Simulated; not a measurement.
# Charge state 0 of Br_N in GaN (F-43m), part 2 of 2

How does the lattice of GaN (F-43m) respond to Br_N at charge 0, and which states lie at the filling edge? The model is a cell of 54 host atoms with 1 N taken out and 1 Br put in.

Plane-wave PAW DFT, r2SCAN; relaxation and single points of a defect supercell.

So far: Starting point; Relaxing the atoms, r2SCAN.

## Step 3: Levels and charges at this geometry

Level of this step: plane-wave PAW DFT, r2SCAN; single point of a neutral defect supercell on the structure relaxed with r2SCAN; PAW set soft_1.

This run also reports how far each state near the gap is spread, and the spin density at the nuclei.

Input file q0_M2.point/input.yaml:

```yaml
crystal:
  checkpoint: "../q0_M2.relax.run"
  host: checkpoint
basis:
  ecutwfc: 500
  xc_grid: 2
hamiltonian:
  xc: r2scan
  pseudopotentials: { kind: paw, paw: { folder: soft_1 } }
kpoints:
  mp_grid: { grid: [2, 2, 2], shift: [0.5, 0.5, 0.5] }
magnetization:
  spin_polarized: true
  initial_magnetization: 2
  spin_locking: { lock_magnetization: hard }
scf:
  occupations: { method: fixed }
  max_iter: 60
output:
  forces: true
  eigenvalues: true
  charged_corrections:
    epsilon: 6.0
    static_epsilon: 10.56
    defect_position: [0.416667, 0.416667, 0.416667]
  eigenstates: { localisation: true }
  populations: true
  efg: {}
  band_densities: [{ bands: [v1, v1] }, { bands: [c1, c1] }]
  write_density: true
  write_potential: true
  volumetric_format: npy
checkpoint:
  read: "../q0_M2.relax.run"
  write: "../q0_M2.point.run"
  compress: false
  write_wavefunctions: false
  write_every: 100000
```

On the command line:

```bash
dft run input.yaml --threads 4 --pin off --max-ram 15073MiB --backend cpu --events-out ev --progress --plain --runs-dir out
```

Numbers of over 12 decimals in the logs are rounded to 6 here.

Log:

```text
[...]
crystal.checkpoint: the structure is that of <dir>, a `relax` run, at its step 14: its result, under r2scan at a charge of 0 e; 54 atoms read, 0 with a starting moment; crystal.structure_sha256 for this input is
[...]
Crystal: 54 atoms, lattice volume = 614.353 Å³
Basis set: ecut = 500 eV, 15593 PW (Γ), exchange–correlation on 144×144×144 points (8 copies of the dense FFT grid, shifted against one another)
Bands: 299, of which v1, the nominal top of the filled ones, is band 244 counted from 1 (243 counted from 0)
Symmetry: 1 space group operations
[...]
k-points: 4 of 8 (time reversal used)
[...]
Stability of the state it starts from, as read at its close in the collinear treatment: not read, because the mixer in use, unlike msr1, does not test its closes by its own steps (another_mixer); its run was given moments
Starting moments: Σ|m| = 2 μB on 54 of 54 sites; this step starts from the density that it was given
[...]
SCF iter   1: F=—  HF=-115163.099686 eV  |F-HF|=—  |Δ(HF+E_count)|=         —  Δρ=9.42e-7 (↑9.02e-7 ↓9.42e-7)  dr2=2.12e-8  dr2_τ=8.45e-11  dr2_m=2.54e-11  M=2.000 μB ∫|m|=2.151 μB  β_m=1.20  ethr=1.38e-11  ⟨swp⟩=3.0  Hψ=5880  notcnv=0
[...]
SCF iter   2: F=-115163.099686 eV  HF=-115163.099686 eV  |F-HF|=5.76e-9  |Δ(HF+E_count)|=   5.01e-9  Δρ=6.87e-7 (↑6.87e-7 ↓6.87e-7)  dr2=1.21e-8  dr2_τ=4.63e-11  dr2_m=2.98e-12  M=2.000 μB ∫|m|=2.151 μB  ethr=4.35e-12  ⟨swp⟩=6.0  Hψ=12050  notcnv=0
SCF 1 converged in 2 iterations: F = -115163.099686 eV  dr2 = 1.21e-8
[...]
this state was not tested for a lower state beside it, because the mixer in use, unlike msr1, does not test its closes by its own steps (another_mixer; see scf.mixing.algorithm and scf.lower_state_search)
SCF converged after 2 iterations
Magnetization: 2.0000 μB (245.0000 up, 243.0000 down)
Absolute magnetization: 2.1620 μB (∫|ρ↑−ρ↓|, with the PAW one-centre terms)
[...]
Per-site moments (μB) at R_I (Å): [(0.00177864, 0.797481), (0.041966, 0.795790), (0.00413893, 0.791704), [... 51 left out ...]
Free energy (F): -115163.099686 eV
[...]
Internal energy: -115163.099686 eV  (E = F + TS)
E sigma→0 (E₀):  -115163.099686 eV
Fermi energy:    12.672860 (↑ 12.846863, ↓ 9.644313) eV
[...]
--- Forces (eV/Å), atoms counted from 1 ---
  atom   1  Ga    -0.00061585     0.00002291    -0.00021228
  atom   2  N      0.00232906     0.00158394    -0.00296760
  [... 9 atoms left out ...]
  atom  12  N     -0.00231046    -0.00013441     0.00339455
  [... 3 atoms left out ...]
  atom  16  N     -0.00081480     0.00544115    -0.00075903
  [... 7 atoms left out ...]
  atom  24  N     -0.00002709    -0.00114200     0.00177801
  [... 2 atoms left out ...]
  atom  27  Ga     0.00126117     0.00014974     0.00183283
  atom  28  Br     0.01051599     0.00323505    -0.00488983
  atom  29  Ga     0.00111566    -0.00032509     0.00144318
  [... 3 atoms left out ...]
  atom  33  Ga     0.00576330    -0.00153508     0.00078744
  [... 6 atoms left out ...]
  atom  40  N      0.00354926     0.00116328    -0.00096120
  [... 4 atoms left out ...]
  atom  45  Ga    -0.00043707     0.00452953     0.00326704
  atom  46  N     -0.00089043    -0.00001227    -0.00042571
  [... 8 atoms left out ...]
  max |Σ_I F_I| component: 3.85e-3 eV/Å
--- PAW observables at the nuclei: V_zz in 10²¹ V/m², potentials from the cell's mean, atoms counted from 1 ---
  [... 22 lines on atoms farther from the defect left out ...]
  atom  12  N  V_zz =    -1.482659   η = 0.6630   by run symmetry: allowed
            electrostatic potential = -518.517492 V   contact ρ = 1412.775549 e/Å³   contact ρ_s (e/Å³): all electrons +1.071373, valence +1.116335
  [... 6 lines on atoms farther from the defect left out ...]
  atom  16  N  V_zz =    +1.371405   η = 0.5075   by run symmetry: allowed
[...]
atom  24  N  V_zz =    -1.483444   η = 0.6622   by run symmetry: allowed
[...]
atom  27  Ga V_zz =    +9.778166   η = 0.1203   by run symmetry: allowed
[...]
atom  28  Br V_zz =    -6.353326   η = 0.5545   by run symmetry: allowed
[...]
atom  29  Ga V_zz =    +9.829408   η = 0.1128   by run symmetry: allowed
[...]
atom  33  Ga V_zz =   +18.437741   η = 0.0541   by run symmetry: allowed
[...]
atom  40  N  V_zz =    +1.373363   η = 0.5097   by run symmetry: allowed
[...]
atom  45  Ga V_zz =   +18.436128   η = 0.0538   by run symmetry: allowed
[...]
atom  46  N  V_zz =    +1.417797   η = 0.5699   by run symmetry: allowed
[...]
--- Band table (eV; the first three rows and the last of 8) ---
[...]
[... further k-points left out ...]
--- Löwdin populations: 54 sites ---
  site symbol       q [e]    m [muB]
     0     Ga     12.1700     0.0085
     1      N      5.8099     0.0545
  [... 9 atoms left out ...]
    11      N      5.8201     0.0825
  [... 3 atoms left out ...]
    15      N      5.8126     0.0119
  [... 7 atoms left out ...]
    23      N      5.8201     0.0825
  [... 2 atoms left out ...]
    26     Ga     12.3805     0.2433
    27     Br      6.7371     0.0017
    28     Ga     12.3800     0.2426
  [... 3 atoms left out ...]
    32     Ga     12.2477     0.0089
  [... 6 atoms left out ...]
    39      N      5.8126     0.0119
  [... 4 atoms left out ...]
    44     Ga     12.2477     0.0089
    45      N      5.8088     0.0076
  [... 8 atoms left out ...]
  spilling = 0.001878 (of n_electrons = 488.000000)
--- Band densities, each state counted as filled ---
  window                                       electrons  max residual (eV)  cut levels
  bands: [v1, v1]                    1.000000 + 1.000000             3.0e-5           0
  bands: [c1, c1]                    1.000000 + 1.000000             3.8e-5           0
```

It took 2.3 min on 4 threads of Arm Neoverse V1, shared host; peak memory 4.8 GiB; 8.5 min of CPU time.

States next to the filling edge at the first k-point, on the run's own zero (eigenstates.tsv). The participation number counts the atoms that a state is spread over, of 54; bands count from 0.

```
spin  band  energy (eV)  occupation  participation  largest share on  share
down   237        8.993        1.00           21.4               N30   0.13
down   238        9.011        1.00           26.6               N24   0.08
down   239        9.194        1.00           35.4               N24   0.04
down   240        9.202        1.00           33.9               N30   0.06
down   241        9.639        1.00           33.8               N26   0.04
down   242        9.644        1.00           33.5               N36   0.04
down   243       12.499        0.00           51.5              Ga27   0.03
down   244       13.647        0.00           27.3              Ga27   0.11
down   245       13.915        0.00           32.4              Ga29   0.09
down   246       14.193        0.00           33.8              Ga45   0.07
down   247       14.205        0.00           45.7              Ga33   0.05
  up   239        9.142        1.00           35.6               N24   0.04
  up   240        9.149        1.00           34.9               N30   0.05
  up   241        9.587        1.00           33.8               N14   0.04
  up   242        9.591        1.00           33.3               N36   0.05
  up   243       11.980        1.00           31.9              Ga27   0.08
  up   244       12.572        1.00           19.5              Ga27   0.12
  up   245       13.245        0.00           44.3              Ga29   0.06
  up   246       14.108        0.00           42.4              Ga45   0.06
  up   247       14.140        0.00           33.4              Ga33   0.07
  up   248       14.483        0.00           43.4              Br28   0.04
  up   249       14.659        0.00           47.1               Ga5   0.03
```

Under r2SCAN at the first k-point of a 2×2×2 shifted mesh, the highest filled state is spin up, spread over 19 of 54 atoms, and the lowest empty one, 0.07 eV below it, is spin down, spread over 52 of 54 atoms.

Löwdin populations of the atoms near the centre, and their excess over far atoms of the same element, which can also hold differences between inequivalent host sites (the log counts sites from 0):

```
atom  distance from the centre (Å)  electrons  excess
Br28                          0.11      6.737       -
Ga45                          2.32     12.248   0.065
Ga33                          2.32     12.248   0.065
Ga29                          2.57     12.380   0.198
Ga27                          2.58     12.380   0.198
 N40                          3.20      5.813   0.003
 N16                          3.21      5.813   0.003
 N24                          3.22      5.820   0.010
```

The largest moments in the atoms' spheres: N8 0.08, N20 0.08, N10 0.07, N22 0.07, N24 0.07, N12 0.07 μB.

Contact couplings A = (2/3) μ0 ge μB gN μN ρs / (2S h), for each element's most abundant magnetic isotope:

| atom | isotope | distance from the centre (Å) | contact spin density (e/Å³) | A (MHz) |
| --- | --- | --- | --- | --- |
| Ga27 | 69Ga | 2.58 | 6.14 | 489.6 |
| Ga29 | 69Ga | 2.57 | 6.07 | 483.6 |
| Ga3 | 69Ga | 4.90 | 0.503 | 40.1 |
| Ga41 | 69Ga | 3.74 | 0.429 | 34.2 |
| Ga17 | 69Ga | 3.74 | 0.429 | 34.2 |
| Ga11 | 69Ga | 3.74 | 0.426 | 34.0 |
| Ga23 | 69Ga | 3.73 | 0.426 | 33.9 |
| Ga39 | 69Ga | 3.74 | 0.425 | 33.9 |
| Ga15 | 69Ga | 3.75 | 0.425 | 33.9 |
| Ga47 | 69Ga | 3.74 | 0.414 | 33.0 |

Spin density in the ac plane at fractional y = 0.417, through the centre, with atoms of N and Br within 0.45 Å of it.

Ten even steps from '_' (0.00 e/Å³) to '@' (0.17 e/Å³), each cell a mean:
```
______________________________________________________
______________________________________________________
______________________________________________________
__..______....______..________________________________
__==++..____..____::++--______________________________
__..@@##..________..%%##______________......__________
__....--::__________::--________________....__________
______________________________________________________
______________________________________________________
______________________________________________________
______________________________________________________
______________________________________________________
__..__________________________________________________
__::==::______________________________________________
__--@@##::____________________________________________
____::::..____________________________________________
______________________________________________________
______________________________________________________
__________....________________________________________
__..______....________________________________________
__::--..__________..==::______________________________
__..##**..________::%%**______________________________
__::**##::__________--==______________________________
____..::..____________..______________________________
```
Columns run along a (9.5 Å), rows up along c (9.5 Å). Atoms in or near the plane, at fractional coordinates: N at (0.08, 0.08), N at (0.07, 0.42), N at (0.07, 0.75), N at (0.42, 0.07), Br at (0.41, 0.42), N at (0.42, 0.75), N at (0.75, 0.08), N at (0.75, 0.42), N at (0.75, 0.75).

Electrostatic potential energy in the ac plane at fractional y = 0.417, through the centre, with atoms of N and Br within 0.45 Å of it. With pseudopotentials it is smooth inside the atoms' cores, unlike the true potential.

Ten even steps from '_' (-44 eV) to '@' (14 eV), each cell a mean:
```
%%##@@@@@@@@%%%%%%##%%@@@@@@@@%%%%@@%%##@@@@@@@@%%%%@@
%%##%%@@@@@@@@########@@@@@@@@@@##%%%%##%%@@@@@@@@%%##
##%%%%@@@@@@@@@@%%%%%%@@@@@@@@@@@@%%##%%%%@@@@@@@@@@%%
%%%%%%@@@@@@@@@@@@%%%%%%@@@@@@@@@@@@%%%%%%@@@@@@@@@@@@
++::==%%@@@@%%@@@@##----**@@@@@@@@@@**--==##@@@@@@@@@@
++____--%%%%####%%##::__..**@@@@@@@@**..__::##@@@@@@@@
%%==..::**%%######%%**::..==%%%%##%%%%++....++%%%%##%%
##%%****%%@@%%####%%@@%%**##%%##%%%%##%%##++##%%##%%%%
%%%%@@@@@@@@@@%%%%%%@@@@@@@@@@%%%%@@%%##@@@@@@@@%%%%@@
%%##%%@@@@@@@@@@@@@@@@@@@@@@@@@@%%##%%##%%@@@@@@@@##%%
##%%@@@@@@@@@@@@%%%%%%@@@@@@@@@@@@%%##%%%%@@@@@@@@@@%%
%%##%%@@@@@@@@%%##====**%%@@@@@@@@@@%%%%%%@@@@@@@@@@@@
++::--##@@@@@@%%++______==%%@@@@@@@@**----##@@@@@@@@@@
**..__::%%@@@@@@##..______++%%@@@@@@##..__..##@@@@@@@@
%%==..::**@@@@@@%%++______--##%%%%%%%%++....++%%%%##%%
##%%##**%%%%%%%%@@%%**--::==##%%%%####%%##++##%%####%%
%%##@@@@@@%%####%%%%@@%%##%%%%%%%%######%%@@@@@@%%%%@@
%%##%%@@@@%%######%%@@@@@@@@@@@@%%########@@@@@@@@%%##
##%%%%@@@@@@%%%%##%%@@@@@@@@@@@@@@@@%%##%%%%@@@@@@@@%%
%%##%%@@@@@@@@@@%%%%%%@@@@@@@@@@@@@@%%%%%%@@@@@@@@@@@@
++::==##@@@@@@@@@@##==++%%@@@@@@@@@@##--==##@@@@@@@@@@
**..__::%%@@@@@@@@##::__::##@@@@@@@@##..__::##@@@@@@@@
%%==....**%%%%##%%%%==..__==%%%%##%%%%++..__++%%%%##%%
##%%##**##%%##%%%%##%%**==**%%##%%%%##%%**++**%%####%%
```
Columns run along a (9.5 Å; values clipped at the 3rd and 97th percentile), rows up along c (9.5 Å). Atoms in or near the plane, at fractional coordinates: N at (0.08, 0.08), N at (0.07, 0.42), N at (0.07, 0.75), N at (0.42, 0.07), Br at (0.41, 0.42), N at (0.42, 0.75), N at (0.75, 0.08), N at (0.75, 0.42), N at (0.75, 0.75).

Valence density in the ac plane at fractional y = 0.417, through the centre, with atoms of N and Br within 0.45 Å of it. It is the smooth field of the valence electrons, not physical close to the nuclei.

Values in e/Å³, 13 rows by 16 columns, each cell a mean:
```
0.7 0.3 0.3 0.3 0.6 0.7 0.3 0.4 0.4 0.5 1.0 0.5 0.3 0.3 0.3 0.8
0.7 0.4 0.1 0.1 0.2 0.5 0.5 0.2 0.1 0.1 0.5 0.6 0.3 0.1 0.1 0.4
2.0 2.2 0.6 0.2 0.3 1.0 2.6 1.5 0.3 0.1 0.6 2.3 1.8 0.4 0.1 0.4
1.4 2.9 1.7 0.5 0.4 0.6 2.2 2.8 0.9 0.4 0.5 1.8 3.0 1.3 0.4 0.5
0.7 0.6 0.6 0.3 0.3 0.3 0.3 0.6 0.5 0.6 1.1 0.6 0.7 0.6 0.5 1.1
0.6 0.3 0.1 0.1 0.2 0.4 0.3 0.1 0.1 0.2 0.5 0.5 0.2 0.1 0.1 0.4
1.7 1.5 0.3 0.1 0.4 1.1 0.9 0.6 0.1 0.1 0.5 1.6 1.1 0.2 0.1 0.4
1.8 3.2 1.5 0.3 0.3 1.0 0.3 0.9 0.6 0.2 0.4 2.3 3.2 1.2 0.3 0.4
0.7 1.1 1.0 0.5 0.3 0.4 0.8 1.0 0.7 0.3 0.4 0.7 1.4 1.0 0.5 0.8
0.7 0.3 0.2 0.3 0.4 0.3 0.2 0.2 0.2 0.2 0.4 0.6 0.3 0.2 0.2 0.6
1.0 0.7 0.2 0.1 0.3 0.6 0.7 0.2 0.1 0.1 0.4 0.9 0.5 0.1 0.1 0.4
2.1 3.0 1.1 0.2 0.2 1.0 2.9 1.9 0.4 0.2 0.5 2.5 2.6 0.7 0.2 0.4
0.9 2.1 1.5 0.5 0.6 0.6 1.8 2.5 0.9 0.5 0.6 1.2 2.4 1.3 0.5 0.6
```
Columns run along a (9.5 Å), rows up along c (9.5 Å). Atoms in or near the plane, at fractional coordinates: N at (0.08, 0.08), N at (0.07, 0.42), N at (0.07, 0.75), N at (0.42, 0.07), Br at (0.41, 0.42), N at (0.42, 0.75), N at (0.75, 0.08), N at (0.75, 0.42), N at (0.75, 0.75).

From the caveats of place-levels on the r2SCAN run of this state at a 2×2×2 shifted mesh, each cut to its opening words:

- charge 0 (2 μB): its moments are held at its close (magnetization.spin_locking), by a field of 0.037 eV a Bohr magneton, and its energy and levels are of the state that this [...]
- charge 0 (2 μB): flagged: stability check not made

## Step 4: Outcome

```
charge                                                                 : 0
total moment                                                           : 2.00 μB, locked in the input
energy over the lowest state of this charge, uncorrected               : 0.29 eV
energy gained in the first finished relaxation of this state as set up : 11.73 eV, from the randomly displaced start
largest displacement from the ideal sites                              : 0.63 Å
neighbours of Br28                                                     : Ga 2.39, Ga 2.39, Ga 2.52, Ga 2.52, N 3.14, N 3.14, N 3.14, N 3.14 Å
move of Br28 off its site                                              : 0.11 Å
highest filled state at the first k-point                              : spin up, spread over 19 of 54 atoms
lowest empty state at the first k-point                                : 0.07 eV below it, spin down, spread over 52 of 54 atoms
```

What this shows: At charge 0 the cell relaxes by 11.73 eV from its start (a figure that depends in part on that start) in its first finished relaxation; after the last one (r2SCAN) atoms stand up to 0.63 Å from the ideal sites; at the first k-point the highest filled state is spread over 19 of 54 atoms and the lowest empty one lies 0.07 eV below it. place-levels (r2SCAN) holds charge 0 at 0 μB (lowest) and 2 μB (0.29 eV over the lowest), and puts (+1/0) at 2.97 eV (with band filling) (no change of the lowest state) and (0/−1) at 2.60 eV (with band filling) (no change of the lowest state) above the valence top, with a gap of 2.17 eV. Another run of this charge, with another spin or start, lies 0.29 eV lower under r2SCAN at a 2×2×2 shifted mesh, so this is not the ground state. The energy fell by 11.729 eV from the randomly displaced start; against the sites as typed, Ga27 ends farthest off, by 0.63 Å, once the mean shift is taken out. Under r2SCAN the spin or a carrier reads as spread out; as far as it is, those hyperfine couplings shrink as the cell grows and aren't those of a centre alone. What this leaves open: r2SCAN makes the gap too small and tends to spread out bound carriers.

[Logs are printed without paths, hosts, clocks, repeated set-up lines and the standing remarks that a program may print on its own settings, such as how far it seeks lower states.]

[Hosts, paths, dates, database ids (printed as entryN), source tags and the programs' standing remarks are cut or masked in the printed files.]

[A defect's name tells the site on which it was built; relaxed atoms can leave that site.]

[For some hosts the program warned that the k-mesh of the response run may be too coarse for force constants and the static dielectric constant; such warnings are not shown here.]
